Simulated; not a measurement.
# Quasiparticle gap of Zr3N4 (I-43d), part 2 of 2

How far does one-shot GW move the HSE06 gap of Zr3N4 (I-43d)?

HSE06, then G0W0 on it, plane waves, PAW. Known limits of the many-body steps: finite bands, screening cutoff and k mesh; no spin-orbit coupling in G0W0.

So far. Step 2 (HSE06 levels on the mesh and at listed points): Over mesh and listed points the gap is 1.571 eV, direct, at k = Γ.

In doubt: masses and optical values from hybrid runs of this build are listed as unsure (step 3), which bears on the screening that GW takes from such a start.

## Step 3: The quasiparticle correction

G0W0 replaces the xc potential by a self-energy built once from the orbitals of the start. Levels are corrected in the window of bands that the input names, at points of the mesh.

This step: G0W0 on HSE06, plane waves, PAW; PAW set soft_1.

input.yaml reads:

```yaml
crystal:
  lattice:
    - [-3.37, 3.37, 3.37]
    - [3.37, -3.37, 3.37]
    - [3.37, 3.37, -3.37]
  atoms:
    - { symbol: Zr, position: [0.25, 0.625, 0.375] }
    - { symbol: Zr, position: [0.375, 0.25, 0.625] }
    - { symbol: Zr, position: [0.75, 0.875, 0.125] }
    - { symbol: Zr, position: [0.125, 0.75, 0.875] }
    - { symbol: Zr, position: [0.625, 0.375, 0.25] }
    - { symbol: Zr, position: [0.875, 0.125, 0.75] }
    - { symbol: "N", position: [0.126, 0.126, 0.126] }
    - { symbol: "N", position: [0.874, 0.5, 0.0] }
    - { symbol: "N", position: [0.5, 0.0, 0.374] }
    - { symbol: "N", position: [0.0, 0.874, 0.5] }
    - { symbol: "N", position: [0.374, 0.5, 0.0] }
    - { symbol: "N", position: [0.626, 0.626, 0.626] }
    - { symbol: "N", position: [0.0, 0.374, 0.5] }
    - { symbol: "N", position: [0.5, 0.0, 0.874] }
kpoints:
  mp_grid: { grid: [4, 4, 4] }
hamiltonian:
  xc: hse06
  pseudopotentials: { kind: paw, paw: { folder: soft_1 } }
scf:
  occupations: { method: fixed }
gw:
  n_empty_bands: 390
  ecut_chi: 108
  qp_bands: [v4, c4]
  qp_kpoints: band_edges
  screening: { model: contour_deformation }
```

The run is started by

```sh
$ dft run input.yaml --threads 2 --pin off --max-ram 73728MiB --backend cuda --events-out ev --progress --plain --runs-dir out --devices 1 --max-vram 13GiB
```

Numbers of over 12 decimals in the logs are rounded to 6 here.

Log:

```text
GPUs: using 1 of 1 available (devices: 1).
[...]
GPU FFT provider: cuFFT
GPU libraries: cuBLAS 13.8.2, cuFFT 12.4.0, cuSOLVER 12.3.4
Crystal: 14 atoms, lattice volume = 153.091 Å³
Basis set: ecut = 420 eV, 3043 PW (Γ)
Bands: 70, of which v1, the nominal top of the filled ones, is band 56 counted from 1 (55 counted from 0)
Symmetry: 24 space group operations
[...]
k-points: 8 of 64 (time reversal used)
[...]
GPU buffer pool allocated for 64000 grid points (all kernels)
[...]
SCF iter   1: F=—  HF=-28197.835556 eV  |F-HF|=—  |Δ(HF+E_count)|=         —  Δρ=7.57e-2  dr2=1.07e1  ethr=1.00e-1  ⟨swp⟩=3.0  Hψ=1667  notcnv=0
[...]
SCF iter   6: F=-28195.922729 eV  HF=-28195.922766 eV  |F-HF|=3.70e-5  |Δ(HF+E_count)|=   1.01e-5  Δρ=1.73e-4  dr2=4.77e-5  ethr=4.45e-7  ⟨swp⟩=3.0  Hψ=1409  notcnv=0
SCF 1 stopped early in 6 iterations: F = -28195.922729 eV  dr2 = 4.77e-5
[...]
GPU FFT provider: cuFFT
GPU libraries: cuBLAS 13.8.2, cuFFT 12.4.0, cuSOLVER 12.3.4
[...]
GPU buffer pool allocated for 64000 grid points (all kernels)
[...]
Frozen-core exchange: fock
SCF iter   1: F=—  HF=-28209.973725 eV  |F-HF|=—  |Δ(HF+E_count)|=         —  Δρ=1.33e-2  dr2=4.53e-1  ethr=4.26e-7  ⟨swp⟩=7.9  Hψ=3198  notcnv=0
[...]
SCF iter   5: F=-28209.892206 eV  HF=-28209.892212 eV  |F-HF|=6.64e-6  |Δ(HF+E_count)|=   1.09e-3  Δρ=1.72e-4  dr2=1.89e-5  ethr=4.22e-8  ⟨swp⟩=4.6  Hψ=2002  notcnv=0
SCF 2 stopped early in 5 iterations: F = -28209.892206 eV  dr2 = 1.89e-5
[...]
hybrid outer 1: dexx = +7.821e-2 eV, tail = 1.15e-4 eV
GPU FFT provider: cuFFT
GPU libraries: cuBLAS 13.8.2, cuFFT 12.4.0, cuSOLVER 12.3.4
GPU buffer pool allocated for 64000 grid points (all kernels)
[...]
Frozen-core exchange: fock
SCF iter   1: F=—  HF=-28209.891359 eV  |F-HF|=—  |Δ(HF+E_count)|=         —  Δρ=3.43e-5  dr2=1.13e-6  ethr=5.13e-7  ⟨swp⟩=3.2  Hψ=1284  notcnv=0
[...]
SCF iter   3: F=-28209.891361 eV  HF=-28209.891361 eV  |F-HF|=4.69e-10  |Δ(HF+E_count)|=   7.06e-8  Δρ=8.53e-6  dr2=3.82e-8  ethr=2.92e-11  ⟨swp⟩=2.8  Hψ=2485  notcnv=0
SCF 3 converged in 3 iterations: F = -28209.891361 eV  dr2 = 3.82e-8
[...]
NSCF: frozen V_eff on 8 k-points
[...]
Exchange-term sweep: 0 of 8 (spin, k) points
Exchange-term sweep: 1 of 8 (spin, k) points
Exchange-term sweep: 2 of 8 (spin, k) points
Exchange-term sweep: 3 of 8 (spin, k) points
Exchange-term sweep: 4 of 8 (spin, k) points
Exchange-term sweep: 5 of 8 (spin, k) points
Exchange-term sweep: 6 of 8 (spin, k) points
Exchange-term sweep: 7 of 8 (spin, k) points
Exchange-term sweep: 8 of 8 (spin, k) points
G₀W₀ screening: q 1/8
[... further progress lines ...]
[...]
Free energy (F): -28209.891361 eV
Frozen-core exchange: fock
[...]
Internal energy: -28209.891361 eV  (E = F + TS)
E sigma→0 (E₀):  -28209.891361 eV
Fermi energy:    15.663444 eV
[...]
--- Band table (eV; the first three rows and the last of 8) ---
  k-point 0: bands = [... 52 lower, 14.2621, 15.6634, 15.6634, 15.6634, 17.2344, 17.2344, 18.1114, 18.1114, ... 3 higher]
  k-point 1: bands = [... 52 lower, 14.2481, 14.6754, 15.0972, 15.3480, 17.9829, 18.1153, 18.6827, 18.6953, ... 3 higher]
  k-point 2: bands = [... 52 lower, 14.0007, 14.0007, 14.6929, 14.6929, 18.9330, 18.9330, 18.9882, 18.9882, ... 3 higher]
  k-point 7: bands = [... 52 lower, 15.0342, 15.0342, 15.0342, 15.0342, 20.1736, 20.1736, 20.1736, 20.1736, ... 3 higher]
  guard bands above this table: 7 of the run's 70 bands. The solve was not asked for them (output.publish_guard_bands: true or output.eigenvalues: true publishes all)
--- G₀W₀: contour deformation, 7 samples at zero and on the imaginary axis and 2 off it, 64 q-points, 390 empty bands' worth ---
  eigenvalues of the whole cell's RPA ε∞ on this k-mesh (on a slab, of 1 + 4πα/V) = 8.6957, 8.6957, 8.6957; static W/v taken at q = 0 is 0.114999
  bands read: the sum over 446 bands ends inside a degenerate multiplet in 3 slots, whose members it reads at an even weight; the widest, k=7: bands 445 to 450 (counted from 1) at 2/6 each
  gw.qp_kpoints: band_edges: 7 of 8 stored k-points solved, in 1 pass; an edge of the gap read off the rows below is read off those points alone
    valence top: of the k-points left out ik 4 came nearest to being solved in a further pass, in band 56 (counted from 1, as in the quasiparticle table): it holds the edge there only if its correction is more favourable than any solved in that band by at least 1.479 eV; those differ by 0.054 eV
    conduction bottom: of the k-points left out ik 4 came nearest to being solved in a further pass, in band 57 (counted from 1, as in the quasiparticle table): it holds the edge there only if its correction is more favourable than any solved in that band by at least 1.819 eV; those differ by 0.073 eV
    ik  band        ε_KS         Σx   Σc(E_QP)       V_xc       Z   E_QP_lin       E_QP  E_QP is
     0    53     14.2621   -20.9749     2.9040   -18.5199  0.7823    14.7092    14.7111  root
     0    54     15.6634   -21.2605     2.6573   -19.0957  0.7878    16.1542    16.1560  root
     0    55     15.6634   -21.2605     2.6573   -19.0957  0.7878    16.1542    16.1560  root
     0    56     15.6634   -21.2605     2.6573   -19.0957  0.7878    16.1542    16.1560  root
     0    57     17.2344   -10.7286    -4.3050   -15.3178  0.8218    17.5190    17.5185  root
     0    58     17.2344   -10.7286    -4.3050   -15.3178  0.8218    17.5190    17.5185  root
     0    59     18.1114   -10.9816    -4.5163   -15.8011  0.8182    18.4152    18.4146  root
     0    60     18.1114   -10.9816    -4.5163   -15.8011  0.8182    18.4152    18.4146  root
     1    53     14.2481   -20.7114     2.7847   -18.3623  0.7834    14.6820    14.6837  root
     1    54     14.6754   -21.0005     2.8440   -18.6124  0.7834    15.1295    15.1313  root
     1    55     15.0972   -21.0034     2.7041   -18.7714  0.7864    15.5675    15.5693  root
     1    56     15.3480   -20.9713     2.6098   -18.8329  0.7877    15.8178    15.8194  root
     1    57     17.9829   -11.3054    -4.3067   -15.9324  0.8153    18.3039    18.3031  root
     1    58     18.1153   -11.2187    -4.4063   -15.9423  0.8153    18.4332    18.4325  root
     1    59     18.6827   -11.2957    -4.5615   -16.1717  0.8113    18.9980    18.9973  root
     1    60     18.6953   -11.2397    -4.6070   -16.1645  0.8127    19.0139    19.0131  root
     2    53     14.0007   -20.7249     2.8525   -18.3204  0.7811    14.4467    14.4486  root
     2    54     14.0007   -20.7249     2.8525   -18.3204  0.7811    14.4467    14.4486  root
     2    55     14.6929   -20.6041     2.6105   -18.4321  0.7864    15.1298    15.1314  root
     2    56     14.6929   -20.6041     2.6105   -18.4321  0.7864    15.1298    15.1314  root
     2    57     18.9330   -11.6159    -4.5488   -16.5047  0.8089    19.2739    19.2729  root
     2    58     18.9330   -11.6159    -4.5488   -16.5047  0.8089    19.2739    19.2729  root
     2    59     18.9882   -11.8360    -4.4062   -16.5920  0.8054    19.3389    19.3379  root
     2    60     18.9882   -11.8360    -4.4062   -16.5920  0.8054    19.3389    19.3379  root
     3    53     14.0342   -20.5744     2.7747   -18.2309  0.7821    14.4636    14.4654  root
     3    54     14.0370   -20.7397     2.8417   -18.3416  0.7811    14.4787    14.4806  root
     3    55     14.6381   -20.7912     2.7338   -18.5100  0.7848    15.0889    15.0907  root
     3    56     14.8222   -20.9325     2.7422   -18.6502  0.7853    15.2803    15.2821  root
     3    57     18.6418   -11.2751    -4.5482   -16.1386  0.8111    18.9578    18.9570  root
     3    58     18.9302   -11.5579    -4.5214   -16.4130  0.8085    19.2647    19.2638  root
     3    59     19.0517   -11.4708    -4.6907   -16.4883  0.8073    19.3794    19.3785  root
     3    60     19.1570   -11.7083    -4.5721   -16.6242  0.8047    19.5018    19.5008  root
     5    53     14.3666   -20.6816     2.7328   -18.3773  0.7849    14.7935    14.7951  root
     5    54     14.3666   -20.6816     2.7328   -18.3773  0.7849    14.7935    14.7951  root
     5    55     15.1285   -20.9075     2.6357   -18.7303  0.7874    15.5854    15.5870  root
     5    56     15.1285   -20.9075     2.6357   -18.7303  0.7874    15.5854    15.5870  root
     5    57     18.4091   -11.5608    -4.2871   -16.1755  0.8110    18.7375    18.7368  root
     5    58     18.9640   -11.5780    -4.6222   -16.5506  0.8096    19.3155    19.3145  root
     5    59     18.9798   -11.5709    -4.5738   -16.4786  0.8075    19.3146    19.3137  root
     5    60     18.9798   -11.5709    -4.5738   -16.4786  0.8075    19.3146    19.3137  root
[...]
6    57     19.1970   -11.6440    -4.5607   -16.5385  0.8056    19.5317    19.5307  root
     6    58     19.1970   -11.6440    -4.5607   -16.5385  0.8056    19.5317    19.5307  root
     6    59     19.5297   -12.0297    -4.5167   -16.9083  0.8008    19.8929    19.8916  root
     6    60     19.5297   -12.0297    -4.5167   -16.9083  0.8008    19.8929    19.8916  root
     7    53     15.0342   -20.9659     2.6883   -18.7270  0.7873    15.4819    15.4835  root
     7    54     15.0342   -20.9659     2.6883   -18.7270  0.7873    15.4819    15.4835  root
     7    55     15.0342   -20.9659     2.6883   -18.7270  0.7873    15.4819    15.4835  root
     7    56     15.0342   -20.9659     2.6883   -18.7270  0.7873    15.4819    15.4835  root
     7    57     20.1736   -12.0427    -4.6960   -17.0953  0.7949    20.5317    20.5303  root
     7    58     20.1736   -12.0427    -4.6960   -17.0953  0.7949    20.5317    20.5303  root
     7    59     20.1736   -12.0427    -4.6960   -17.0953  0.7949    20.5317    20.5303  root
     7    60     20.1736   -12.0427    -4.6960   -17.0953  0.7949    20.5317    20.5303  root
```

Wall time 69 s (1 × NVIDIA H100 80GB HBM3 (shared by 6 runs) with 2 threads of AMD EPYC 7R13 (Zen 3), shared host); peak memory 2.4 GiB; 88 s of CPU time.

This step gave:

```yaml
bands_summed: 446
rpa_eps_infinity_on_this_mesh_eigenvalues: 8.696, 8.696, 8.696
plane_waves_in_the_screening_matrix: 381
q_points_in_the_mesh: 64
g0w0_gap_over_the_corrected_points: 1.363 eV
k_of_the_valence_top: 0, 0, 0
k_of_the_conduction_bottom: 0, 0, 0
starting_gap_on_the_mesh: 1.571 eV
z_at_the_valence_top: 0.7878
z_at_the_conduction_bottom: 0.8218
least_direct_g0w0_gap_over_the_corrected_points: 1.363 eV
```

Over 7 of 8 irreducible mesh points the G0W0 gap is 1.363 eV, direct, at k = Γ. The HSE06 gap of this run on the mesh is 1.571 eV. The two states that bound the G0W0 gap lie that far apart at the start, so the correction of the gap is 1.363 − 1.571 = −0.208 eV.

Labels follow the order of the start: v1 is the top filled band, c1 the lowest empty one; levels that stay degenerate share a row, the window can cut a multiplet, doubted levels are not marked in this list, bands outside the window were not corrected, and the list may be a part of the corrected levels. Levels before and after the correction, in eV, zero at the valence-band top of each column:

|  | conduction bottom | valence top |
| --- | --- | --- |
| HSE06 | 1.57 | 0.00 |
| G0W0 | 1.36 | 0.00 |

|  | level | occupation | energy (eV) |
| --- | --- | --- | --- |
| HSE06 | Γ v4 | 2 | -1.401 |
| HSE06 | Γ v3-v1 | 2 | 0.000 |
| HSE06 | Γ c1-c2 | 0 | 1.571 |
| HSE06 | Γ c3-c4 | 0 | 2.448 |
| G0W0 | Γ v4 | 2 | -1.445 |
| G0W0 | Γ v3-v1 | 2 | 0.000 |
| G0W0 | Γ c1-c2 | 0 | 1.363 |
| G0W0 | Γ c3-c4 | 0 | 2.259 |

The parts of the quasiparticle energy for the two states that bound the G0W0 gap, in eV on the run's own scale (QP = start + Σx + Σc − Vxc, with Σc at the quasiparticle energy):

| edge | k | band | start | Σx | Σc | Vxc | Z | QP |
| --- | --- | --- | --- | --- | --- | --- | --- | --- |
| valence top | Γ | 54 | 15.663 | −21.261 | 2.657 | −19.096 | 0.788 | 16.156 |
| conduction bottom | Γ | 57 | 17.234 | −10.729 | −4.305 | −15.318 | 0.822 | 17.518 |

For a hybrid start, Vxc holds its share of exact exchange.

## Step 4: The runs together

Each gap is the least one over the points named; times are wall times on shared hosts, not benchmarks. A G0W0 time includes the run's own self-consistent start. Runs with listed points see these and the mesh alone, so an edge that moves elsewhere is missed.

| level | mesh | files, cutoff | bands summed, screening | points | gap (eV) | valence top | conduction bottom | least direct gap (eV) | time |
| --- | --- | --- | --- | --- | --- | --- | --- | --- | --- |
| HSE06 | 4×4×4 | soft_1 PAW, 420 eV | - | mesh and listed points | 1.571 | Γ | Γ | 1.571 | 35 s |
| G0W0@HSE06 | 4×4×4 | soft_1 PAW, 420 eV | 446, 108 eV | 7 of 8 irreducible mesh points | 1.363 | Γ | Γ | 1.363 | 69 s |

## Step 5: What came out

| Item | Value |
| --- | --- |
| HSE06 gap over mesh and listed points | 1.571 eV, direct, at k = Γ |
| G0W0@HSE06 gap over 7 of 8 irreducible mesh points | 1.363 eV, direct, at k = Γ |
| GW settings | 4×4×4 mesh, 390 empty bands, screening to 108 eV, PAW set soft_1 files |
| known limits | finite bands, screening cutoff and k mesh; no spin-orbit coupling in G0W0 |

Over 7 of 8 irreducible mesh points the G0W0 gap is 1.363 eV, direct, at k = Γ. The HSE06 gap of this run on the mesh is 1.571 eV. The two states that bound the G0W0 gap lie that far apart at the start, so the correction of the gap is 1.363 − 1.571 = −0.208 eV. The valence state moves by 16.156 − 15.663 = +0.493 eV and the conduction state by 17.518 − 17.234 = +0.284 eV, on the run's own scale; how far single levels stand from their limit in bands is not shown. Both edges that HSE06 shows over mesh and listed points lie at k points where levels were corrected. Levels at other points were not corrected, so a lower G0W0 gap elsewhere in the zone is not ruled out. No second run with other bands and screening cutoff is shown, so the distance to the basis limit is not known. On another start, G0W0@PBE runs of this series (4×4×4 mesh, soft_1 PAW; not shown as steps) give 1.026 eV with 193 bands and 54 eV, 1.120 eV with 446 bands and 108 eV and 1.254 eV with 895 bands and 180 eV. G0W0 on other starts in this series, not shown as steps and not all at these settings: 1.120 eV on PBE (4×4×4, soft_1 PAW, 446 bands, 108 eV) and 1.183 eV on LDA (4×4×4, soft_1 PAW, 446 bands, 108 eV). Two runs of this series at another level, not shown as steps, test spin-orbit coupling. PBE+SOC against PBE: 0.664 − 0.689 = −0.025 eV, with the same mesh, set of files (read in its fully relativistic form for the spin-orbit run) and cutoff, and both edges at the same k points. The spin-orbit run sees mesh and listed points alone, so its gap is an upper bound: the coupling can move an edge off these points, the more so as this crystal has no centre of inversion, and the change over the zone, its sign included where it is small, is not known. What spin-orbit coupling does to the G0W0 levels was not computed, so no sum with the G0W0 gap is formed. The G0W0 runs are scalar-relativistic. No pair of G0W0 runs that differ in the mesh alone is shown (4×4×4 is a supercell whose nearest images lie 23 Å apart), so the error from the mesh is not known here. G0W0 is shown with one set of atomic data (soft_1 PAW), so the error from the files is not known here.

[Paths, hosts, dates, memory and timing lines, banners, echoed tables and standing remarks are left out of the program output.]

[Logs are printed without paths, hosts, clocks, repeated set-up lines and the standing remarks that a program may print on its own settings, such as how far it seeks lower states.]

[Runs of the session that timed out or met a known fault of the program may be left out.]

[Cells called generated may have been cut or substituted from an entry of the Crystallography Open Database or the Materials Project.]

[Hosts, paths, dates, database ids (printed as entryN), source tags and the programs' standing remarks are cut or masked in the printed files.]

[Where an RPA ε∞ is given, it is that of the G0W0 mesh and is not shown converged in it. Names of k-points follow the symmetry that the program found, which can be lower than the space group named. Band edges on a path are those of the sampled points; other points can move an edge, and change direct to indirect where valleys lie close.]

[Hybrid gaps are those of their k-mesh and are not shown converged in it.]
